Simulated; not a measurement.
# LuVO3: which magnetic order is lowest

A self-consistent run ends on one state, which hangs on the start. Several orders of LuVO3 are therefore started and their energies compared.

Method: PBEsol with U = 3.2 eV on V d; plane-wave spin-polarised DFT, collinear, default PAW files, self-consistent single point.

The experiments to compare with:

For LuVO3, orthorhombic perovskite Pbnm (low-temperature phase III) (single crystal), “Jahn-Teller versus quantum effects in the spin-orbital material LuVO3” (2015, arxiv:1503.07081) gives, by spherical neutron polarimetry: moment (ordered V moment along c, G-type phase III) 1.2 ± 0.02 μB [Moment size normalised with unpolarized neutron intensity data].

Most raw output is cut from this account.

## 1. The structure

It takes space group Pnma (No. 62, orthorhombic). Conventional cell: a = 5.659 Å, b = 7.593 Å, c = 5.242 Å, α = 90.00°, β = 90.00°, γ = 90.00°. Nearest to Lu lie 8 O at 2.18 to 2.72 Å. Nearest to V lie 6 O at 2.00 to 2.10 Å. Nearest to O lie 2 V at 2.04 Å and 2 Lu at 2.18 to 2.26 Å. O has 2 V at 2.00 to 2.10 Å and 3 Lu at 2.20 to 2.72 Å nearest. Farther neighbours and most contacts between anions are not listed.

## 2. Run 1 (ferro ++++)

The first start has every moment pointing the same way.

input.yaml reads:

```yaml
crystal:
  lattice:
    - [5.658672, 0.0, 0.0]
    - [0.0, 7.593422, 0.0]
    - [0.0, 0.0, 5.241979]
  atoms:
    - { symbol: Lu, position: [0.928692, 0.75, 0.022912] }
    - { symbol: Lu, position: [0.428692, 0.75, 0.477088] }
    - { symbol: Lu, position: [0.571308, 0.25, 0.522912] }
    - { symbol: Lu, position: [0.071308, 0.25, 0.977088] }
    - { symbol: V, position: [0.5, 0.5, 0.0], spin: 2.0 }
    - { symbol: V, position: [0.5, 0.0, 0.0], spin: 2.0 }
    - { symbol: V, position: [0.0, 0.5, 0.5], spin: 2.0 }
    - { symbol: V, position: [0.0, 0.0, 0.5], spin: 2.0 }
    - { symbol: O, position: [0.445477, 0.25, 0.12963] }
    - { symbol: O, position: [0.186112, 0.93477, 0.190344] }
    - { symbol: O, position: [0.186112, 0.56523, 0.190344] }
    - { symbol: O, position: [0.686112, 0.93477, 0.309656] }
    - { symbol: O, position: [0.686112, 0.56523, 0.309656] }
    - { symbol: O, position: [0.945477, 0.25, 0.37037] }
    - { symbol: O, position: [0.054523, 0.75, 0.62963] }
    - { symbol: O, position: [0.313888, 0.43477, 0.690344] }
    - { symbol: O, position: [0.313888, 0.06523, 0.690344] }
    - { symbol: O, position: [0.813888, 0.43477, 0.809656] }
    - { symbol: O, position: [0.813888, 0.06523, 0.809656] }
    - { symbol: O, position: [0.554523, 0.75, 0.87037] }
magnetization:
  spin_polarized: true
kpoints:
  mp_grid: { grid: [6, 4, 6] }
hamiltonian:
  xc: pbesol
  hubbard:
    sites: [{ species: V, l: d, u_eff: 3.2 }]
    projectors: ortho-atomic
scf:
  occupations: { method: fermi_dirac, width: 0.1 }
checkpoint:
  write: ground.run
  compress: false
  write_wavefunctions: false
  write_every: 100000
```

The run is started by

```bash
$ dft run input.yaml --threads 32 --pin off --max-ram 92160MiB --backend cuda --events-out ev --progress --plain --runs-dir out --max-vram 78GiB
```

Run time: 45 s. Hardware: 1 × NVIDIA GB200 with 32 threads of Arm Neoverse V2, shared host; peak memory 7.2 GiB.

Site moment by atom:

```tsv
atom	site moment (μB)
Lu1	0.01
Lu2	0.01
Lu3	0.01
Lu4	0.01
V5	1.54
V6	1.54
V7	1.54
V8	1.54
O9	-0.01
O10	-0.01
O11	-0.01
O12	-0.01
O13	-0.01
O14	-0.01
O15	-0.01
O16	-0.01
O17	-0.01
O18	-0.01
O19	-0.01
O20	-0.01
```

The run ends ferromagnetic, with moments up to 1.54 μB.

## 3. Run 2 (antiferro +−−+)

Opposed moments come next; the k mesh has the same density, so that energies compare.

To compare like with like, the orbital state of the lowest run so far is carried over.

Changes to input.yaml since step 2:

```diff
@@ -11,4 +11,4 @@
     - { symbol: V, position: [0.5, 0.5, 0.0], spin: 2.0 }
-    - { symbol: V, position: [0.5, 0.0, 0.0], spin: 2.0 }
-    - { symbol: V, position: [0.0, 0.5, 0.5], spin: 2.0 }
+    - { symbol: V, position: [0.5, 0.0, 0.0], spin: -2.0 }
+    - { symbol: V, position: [0.0, 0.5, 0.5], spin: -2.0 }
     - { symbol: V, position: [0.0, 0.0, 0.5], spin: 2.0 }
@@ -33,3 +33,64 @@
   hubbard:
-    sites: [{ species: V, l: d, u_eff: 3.2 }]
+    occupation_matrices:
+      a4_more:
+        matrix:
+          - [0.5673, 0.2458, -0.136, -0.1551, 0.2065]
+          - [0.2458, 0.4641, -0.0176, -0.1028, 0.1893]
+          - [-0.136, -0.0176, 0.4648, 0.244, 0.2361]
+          - [-0.1551, -0.1028, 0.244, 0.5352, 0.1581]
+          - [0.2065, 0.1893, 0.2361, 0.1581, 0.6142]
+      a4_less:
+        matrix:
+          - [0.1184, -0.0518, -0.0247, 0.03, -0.0091]
+          - [-0.0518, 0.1684, 0.0204, 0.0032, -0.0343]
+          - [-0.0247, 0.0204, 0.1205, -0.0504, -0.0026]
+          - [0.03, 0.0032, -0.0504, 0.1545, -0.0211]
+          - [-0.0091, -0.0343, -0.0026, -0.0211, 0.0951]
+      a5_more:
+        matrix:
+          - [0.5673, 0.2458, 0.136, -0.1551, -0.2065]
+          - [0.2458, 0.4641, 0.0176, -0.1028, -0.1893]
+          - [0.136, 0.0176, 0.4648, -0.244, 0.2361]
+          - [-0.1551, -0.1028, -0.244, 0.5352, -0.1581]
+          - [-0.2065, -0.1893, 0.2361, -0.1581, 0.6142]
+      a5_less:
+        matrix:
+          - [0.1184, -0.0518, 0.0247, 0.03, 0.0091]
+          - [-0.0518, 0.1684, -0.0204, 0.0032, 0.0343]
+          - [0.0247, -0.0204, 0.1205, 0.0504, -0.0026]
+          - [0.03, 0.0032, 0.0504, 0.1545, 0.0211]
+          - [0.0091, 0.0343, -0.0026, 0.0211, 0.0951]
+      a6_more:
+        matrix:
+          - [0.5673, -0.2458, 0.136, -0.1551, 0.2065]
+          - [-0.2458, 0.4641, -0.0176, 0.1028, -0.1893]
+          - [0.136, -0.0176, 0.4648, -0.244, -0.2361]
+          - [-0.1551, 0.1028, -0.244, 0.5352, 0.1581]
+          - [0.2065, -0.1893, -0.2361, 0.1581, 0.6142]
+      a6_less:
+        matrix:
+          - [0.1184, 0.0518, 0.0247, 0.03, -0.0091]
+          - [0.0518, 0.1684, 0.0204, -0.0032, 0.0343]
+          - [0.0247, 0.0204, 0.1205, 0.0504, 0.0026]
+          - [0.03, -0.0032, 0.0504, 0.1545, -0.0211]
+          - [-0.0091, 0.0343, 0.0026, -0.0211, 0.0951]
+      a7_more:
+        matrix:
+          - [0.5673, -0.2458, -0.136, -0.1551, -0.2065]
+          - [-0.2458, 0.4641, 0.0176, 0.1028, 0.1893]
+          - [-0.136, 0.0176, 0.4648, 0.244, -0.2361]
+          - [-0.1551, 0.1028, 0.244, 0.5352, -0.1581]
+          - [-0.2065, 0.1893, -0.2361, -0.1581, 0.6142]
+      a7_less:
+        matrix:
+          - [0.1184, 0.0518, -0.0247, 0.03, 0.0091]
+          - [0.0518, 0.1684, -0.0204, -0.0032, -0.0343]
+          - [-0.0247, -0.0204, 0.1205, -0.0504, 0.0026]
+          - [0.03, -0.0032, -0.0504, 0.1545, 0.0211]
+          - [0.0091, -0.0343, 0.0026, 0.0211, 0.0951]
+    sites:
+      - { site: 4, l: d, u_eff: 3.2, starting_ns: [{ spin: up, occupation_matrix: a4_more }, { spin: down, occupation_matrix: a4_less }] }
+      - { site: 5, l: d, u_eff: 3.2, starting_ns: [{ spin: up, occupation_matrix: a5_less }, { spin: down, occupation_matrix: a5_more }] }
+      - { site: 6, l: d, u_eff: 3.2, starting_ns: [{ spin: up, occupation_matrix: a6_less }, { spin: down, occupation_matrix: a6_more }] }
+      - { site: 7, l: d, u_eff: 3.2, starting_ns: [{ spin: up, occupation_matrix: a7_more }, { spin: down, occupation_matrix: a7_less }] }
     projectors: ortho-atomic
@@ -37,2 +98,3 @@
   occupations: { method: fermi_dirac, width: 0.1 }
+  lower_state_search: "off"
 checkpoint:
```

Wall time 8.2 s (1 × NVIDIA GB200 with 32 threads); peak memory 1.7 GiB.

Site moment by atom:

```tsv
atom	site moment (μB)
Lu1	0.00
Lu2	0.00
Lu3	0.00
Lu4	0.00
V5	1.50
V6	-1.50
V7	-1.50
V8	1.50
O9	0.00
O10	-0.01
O11	0.01
O12	0.01
O13	-0.01
O14	0.00
O15	0.00
O16	-0.01
O17	0.01
O18	0.01
O19	-0.01
O20	0.00
```

The run ends antiferromagnetic, with moments up to 1.50 μB, 3.89 meV an atom above the first run in free energy.

## 4. Order 3, typed as antiferro q=(0,0,1/2) +−+−+−−+

Wavevectors q are in fractions of the reciprocal vectors of the first cell as typed.

To compare like with like, the orbital state of the lowest run so far is carried over.

This order needs a doubled cell of 40 atoms.

input.yaml reads:

```yaml
crystal:
  lattice:
    - [5.658672, 0.0, 0.0]
    - [0.0, 7.593422, 0.0]
    - [0.0, 0.0, 10.483958]
  atoms:
    - { symbol: Lu, position: [0.928692, 0.75, 0.011456] }
    - { symbol: Lu, position: [0.928692, 0.75, 0.511456] }
    - { symbol: Lu, position: [0.428692, 0.75, 0.238544] }
    - { symbol: Lu, position: [0.428692, 0.75, 0.738544] }
    - { symbol: Lu, position: [0.571308, 0.25, 0.261456] }
    - { symbol: Lu, position: [0.571308, 0.25, 0.761456] }
    - { symbol: Lu, position: [0.071308, 0.25, 0.488544] }
    - { symbol: Lu, position: [0.071308, 0.25, 0.988544] }
[... 28 atom lines left out ...]
    - { symbol: O, position: [0.813888, 0.06523, 0.404828] }
    - { symbol: O, position: [0.813888, 0.06523, 0.904828] }
    - { symbol: O, position: [0.554523, 0.75, 0.435185] }
    - { symbol: O, position: [0.554523, 0.75, 0.935185] }
magnetization:
  spin_polarized: true
kpoints:
  mp_grid: { grid: [6, 4, 3] }
hamiltonian:
  xc: pbesol
  hubbard:
    occupation_matrices:
      a4_more:
        matrix:
          - [0.5673, 0.2458, -0.136, -0.1551, 0.2065]
          - [0.2458, 0.4641, -0.0176, -0.1028, 0.1893]
          - [-0.136, -0.0176, 0.4648, 0.244, 0.2361]
          - [-0.1551, -0.1028, 0.244, 0.5352, 0.1581]
          - [0.2065, 0.1893, 0.2361, 0.1581, 0.6142]
      a4_less:
        matrix:
          - [0.1184, -0.0518, -0.0247, 0.03, -0.0091]
          - [-0.0518, 0.1684, 0.0204, 0.0032, -0.0343]
          - [-0.0247, 0.0204, 0.1205, -0.0504, -0.0026]
          - [0.03, 0.0032, -0.0504, 0.1545, -0.0211]
          - [-0.0091, -0.0343, -0.0026, -0.0211, 0.0951]
      a5_more:
        matrix:
          - [0.5673, 0.2458, 0.136, -0.1551, -0.2065]
          - [0.2458, 0.4641, 0.0176, -0.1028, -0.1893]
          - [0.136, 0.0176, 0.4648, -0.244, 0.2361]
          - [-0.1551, -0.1028, -0.244, 0.5352, -0.1581]
          - [-0.2065, -0.1893, 0.2361, -0.1581, 0.6142]
      a5_less:
        matrix:
          - [0.1184, -0.0518, 0.0247, 0.03, 0.0091]
          - [-0.0518, 0.1684, -0.0204, 0.0032, 0.0343]
          - [0.0247, -0.0204, 0.1205, 0.0504, -0.0026]
          - [0.03, 0.0032, 0.0504, 0.1545, 0.0211]
          - [0.0091, 0.0343, -0.0026, 0.0211, 0.0951]
      a6_more:
        matrix:
          - [0.5673, -0.2458, 0.136, -0.1551, 0.2065]
          - [-0.2458, 0.4641, -0.0176, 0.1028, -0.1893]
          - [0.136, -0.0176, 0.4648, -0.244, -0.2361]
          - [-0.1551, 0.1028, -0.244, 0.5352, 0.1581]
          - [0.2065, -0.1893, -0.2361, 0.1581, 0.6142]
      a6_less:
        matrix:
          - [0.1184, 0.0518, 0.0247, 0.03, -0.0091]
          - [0.0518, 0.1684, 0.0204, -0.0032, 0.0343]
          - [0.0247, 0.0204, 0.1205, 0.0504, 0.0026]
          - [0.03, -0.0032, 0.0504, 0.1545, -0.0211]
          - [-0.0091, 0.0343, 0.0026, -0.0211, 0.0951]
      a7_more:
        matrix:
          - [0.5673, -0.2458, -0.136, -0.1551, -0.2065]
          - [-0.2458, 0.4641, 0.0176, 0.1028, 0.1893]
          - [-0.136, 0.0176, 0.4648, 0.244, -0.2361]
          - [-0.1551, 0.1028, 0.244, 0.5352, -0.1581]
          - [-0.2065, 0.1893, -0.2361, -0.1581, 0.6142]
      a7_less:
        matrix:
          - [0.1184, 0.0518, -0.0247, 0.03, 0.0091]
          - [0.0518, 0.1684, -0.0204, -0.0032, -0.0343]
          - [-0.0247, -0.0204, 0.1205, -0.0504, 0.0026]
          - [0.03, -0.0032, -0.0504, 0.1545, 0.0211]
          - [0.0091, -0.0343, 0.0026, 0.0211, 0.0951]
    sites:
      - { site: 8, l: d, u_eff: 3.2, starting_ns: [{ spin: up, occupation_matrix: a4_more }, { spin: down, occupation_matrix: a4_less }] }
      - { site: 9, l: d, u_eff: 3.2, starting_ns: [{ spin: up, occupation_matrix: a4_less }, { spin: down, occupation_matrix: a4_more }] }
      - { site: 10, l: d, u_eff: 3.2, starting_ns: [{ spin: up, occupation_matrix: a5_more }, { spin: down, occupation_matrix: a5_less }] }
      - { site: 11, l: d, u_eff: 3.2, starting_ns: [{ spin: up, occupation_matrix: a5_less }, { spin: down, occupation_matrix: a5_more }] }
      - { site: 12, l: d, u_eff: 3.2, starting_ns: [{ spin: up, occupation_matrix: a6_more }, { spin: down, occupation_matrix: a6_less }] }
      - { site: 13, l: d, u_eff: 3.2, starting_ns: [{ spin: up, occupation_matrix: a6_less }, { spin: down, occupation_matrix: a6_more }] }
      - { site: 14, l: d, u_eff: 3.2, starting_ns: [{ spin: up, occupation_matrix: a7_less }, { spin: down, occupation_matrix: a7_more }] }
      - { site: 15, l: d, u_eff: 3.2, starting_ns: [{ spin: up, occupation_matrix: a7_more }, { spin: down, occupation_matrix: a7_less }] }
    projectors: ortho-atomic
scf:
  occupations: { method: fermi_dirac, width: 0.1 }
  lower_state_search: "off"
checkpoint:
  write: ground.run
  compress: false
  write_wavefunctions: false
  write_every: 100000
```

It took 12 s on 1 × NVIDIA GB200 with 32 threads; peak memory 2.9 GiB; 3.2 min of CPU time.

Site moment by element, in μB:

```tsv
element	atoms	mean	spread (r.m.s.)	least	largest
Lu	8	0.00	0.00	0.00	0.00
V	8	0.00	1.52	-1.52	1.52
O	24	0.00	0.01	-0.02	0.02
```

The atoms farthest from the mean of their element:

```tsv
atom	x, y, z (Å)	site moment (μB)
V12	2.83, 0.00, 5.24	-1.52
V11	2.83, 0.00, 0.00	1.52
V10	2.83, 3.80, 5.24	-1.52
V9	2.83, 3.80, 0.00	1.52
V16	0.00, 0.00, 7.86	1.51
V15	0.00, 0.00, 2.62	-1.51
V14	0.00, 3.80, 7.86	-1.51
V13	0.00, 3.80, 2.62	1.51
```

The run ends antiferromagnetic, with moments up to 1.52 μB, 2.22 meV an atom above the first run in free energy.

## 5. Run 4 (antiferro q=(1/2,0,0) +−+−+−+−)

The density is converged from the given moments; the state reached depends on that start.

The shells start from the occupation matrices of the lowest run so far, in the hope that the orders share one orbital state.

The cell is doubled to 40 atoms to hold this order.

This run holds the same structure in another cell (a 5.659 → 11.317 Å, c 10.484 → 5.242 Å).

input.yaml reads:

```yaml
crystal:
  lattice:
    - [11.317344, 0.0, 0.0]
    - [0.0, 7.593422, 0.0]
    - [0.0, 0.0, 5.241979]
  atoms:
    - { symbol: Lu, position: [0.464346, 0.75, 0.022912] }
    - { symbol: Lu, position: [0.964346, 0.75, 0.022912] }
    - { symbol: Lu, position: [0.214346, 0.75, 0.477088] }
    - { symbol: Lu, position: [0.714346, 0.75, 0.477088] }
    - { symbol: Lu, position: [0.285654, 0.25, 0.522912] }
    - { symbol: Lu, position: [0.785654, 0.25, 0.522912] }
    - { symbol: Lu, position: [0.035654, 0.25, 0.977088] }
    - { symbol: Lu, position: [0.535654, 0.25, 0.977088] }
[... 28 atom lines left out ...]
    - { symbol: O, position: [0.406944, 0.06523, 0.809656] }
    - { symbol: O, position: [0.906944, 0.06523, 0.809656] }
    - { symbol: O, position: [0.2772615, 0.75, 0.87037] }
    - { symbol: O, position: [0.7772615, 0.75, 0.87037] }
magnetization:
  spin_polarized: true
kpoints:
  mp_grid: { grid: [3, 4, 6] }
hamiltonian:
  xc: pbesol
  hubbard:
    occupation_matrices:
      a4_more:
        matrix:
          - [0.5673, 0.2458, -0.136, -0.1551, 0.2065]
          - [0.2458, 0.4641, -0.0176, -0.1028, 0.1893]
          - [-0.136, -0.0176, 0.4648, 0.244, 0.2361]
          - [-0.1551, -0.1028, 0.244, 0.5352, 0.1581]
          - [0.2065, 0.1893, 0.2361, 0.1581, 0.6142]
      a4_less:
        matrix:
          - [0.1184, -0.0518, -0.0247, 0.03, -0.0091]
          - [-0.0518, 0.1684, 0.0204, 0.0032, -0.0343]
          - [-0.0247, 0.0204, 0.1205, -0.0504, -0.0026]
          - [0.03, 0.0032, -0.0504, 0.1545, -0.0211]
          - [-0.0091, -0.0343, -0.0026, -0.0211, 0.0951]
      a5_more:
        matrix:
          - [0.5673, 0.2458, 0.136, -0.1551, -0.2065]
          - [0.2458, 0.4641, 0.0176, -0.1028, -0.1893]
          - [0.136, 0.0176, 0.4648, -0.244, 0.2361]
          - [-0.1551, -0.1028, -0.244, 0.5352, -0.1581]
          - [-0.2065, -0.1893, 0.2361, -0.1581, 0.6142]
      a5_less:
        matrix:
          - [0.1184, -0.0518, 0.0247, 0.03, 0.0091]
          - [-0.0518, 0.1684, -0.0204, 0.0032, 0.0343]
          - [0.0247, -0.0204, 0.1205, 0.0504, -0.0026]
          - [0.03, 0.0032, 0.0504, 0.1545, 0.0211]
          - [0.0091, 0.0343, -0.0026, 0.0211, 0.0951]
      a6_more:
        matrix:
          - [0.5673, -0.2458, 0.136, -0.1551, 0.2065]
          - [-0.2458, 0.4641, -0.0176, 0.1028, -0.1893]
          - [0.136, -0.0176, 0.4648, -0.244, -0.2361]
          - [-0.1551, 0.1028, -0.244, 0.5352, 0.1581]
          - [0.2065, -0.1893, -0.2361, 0.1581, 0.6142]
      a6_less:
        matrix:
          - [0.1184, 0.0518, 0.0247, 0.03, -0.0091]
          - [0.0518, 0.1684, 0.0204, -0.0032, 0.0343]
          - [0.0247, 0.0204, 0.1205, 0.0504, 0.0026]
          - [0.03, -0.0032, 0.0504, 0.1545, -0.0211]
          - [-0.0091, 0.0343, 0.0026, -0.0211, 0.0951]
      a7_more:
        matrix:
          - [0.5673, -0.2458, -0.136, -0.1551, -0.2065]
          - [-0.2458, 0.4641, 0.0176, 0.1028, 0.1893]
          - [-0.136, 0.0176, 0.4648, 0.244, -0.2361]
          - [-0.1551, 0.1028, 0.244, 0.5352, -0.1581]
          - [-0.2065, 0.1893, -0.2361, -0.1581, 0.6142]
      a7_less:
        matrix:
          - [0.1184, 0.0518, -0.0247, 0.03, 0.0091]
          - [0.0518, 0.1684, -0.0204, -0.0032, -0.0343]
          - [-0.0247, -0.0204, 0.1205, -0.0504, 0.0026]
          - [0.03, -0.0032, -0.0504, 0.1545, 0.0211]
          - [0.0091, -0.0343, 0.0026, 0.0211, 0.0951]
    sites:
      - { site: 8, l: d, u_eff: 3.2, starting_ns: [{ spin: up, occupation_matrix: a4_more }, { spin: down, occupation_matrix: a4_less }] }
      - { site: 9, l: d, u_eff: 3.2, starting_ns: [{ spin: up, occupation_matrix: a4_less }, { spin: down, occupation_matrix: a4_more }] }
      - { site: 10, l: d, u_eff: 3.2, starting_ns: [{ spin: up, occupation_matrix: a5_more }, { spin: down, occupation_matrix: a5_less }] }
      - { site: 11, l: d, u_eff: 3.2, starting_ns: [{ spin: up, occupation_matrix: a5_less }, { spin: down, occupation_matrix: a5_more }] }
      - { site: 12, l: d, u_eff: 3.2, starting_ns: [{ spin: up, occupation_matrix: a6_more }, { spin: down, occupation_matrix: a6_less }] }
      - { site: 13, l: d, u_eff: 3.2, starting_ns: [{ spin: up, occupation_matrix: a6_less }, { spin: down, occupation_matrix: a6_more }] }
      - { site: 14, l: d, u_eff: 3.2, starting_ns: [{ spin: up, occupation_matrix: a7_more }, { spin: down, occupation_matrix: a7_less }] }
      - { site: 15, l: d, u_eff: 3.2, starting_ns: [{ spin: up, occupation_matrix: a7_less }, { spin: down, occupation_matrix: a7_more }] }
    projectors: ortho-atomic
scf:
  occupations: { method: fermi_dirac, width: 0.1 }
  lower_state_search: "off"
checkpoint:
  write: ground.run
  compress: false
  write_wavefunctions: false
  write_every: 100000
```

Elapsed: 11 s, on 1 × NVIDIA GB200 with 32 threads; peak memory 2.5 GiB.

The run ends antiferromagnetic, with moments up to 1.52 μB, 1.54 meV an atom above the first run in free energy.

(Part 1 of 2 ends here.)

[Logs and program files are shortened in this print: banners, set-up blocks, solver, clock and traceback lines can be left out without a mark of their own.]

[Logs are printed without paths, hosts, clocks, repeated set-up lines and the standing remarks that a program may print on its own settings, such as how far it seeks lower states.]

[Hosts, paths, dates, database ids (printed as entryN), source tags and the programs' standing remarks are cut or masked in the printed files.]

[Where a cell is said to come from a database of computed structures, the database is the Materials Project.]
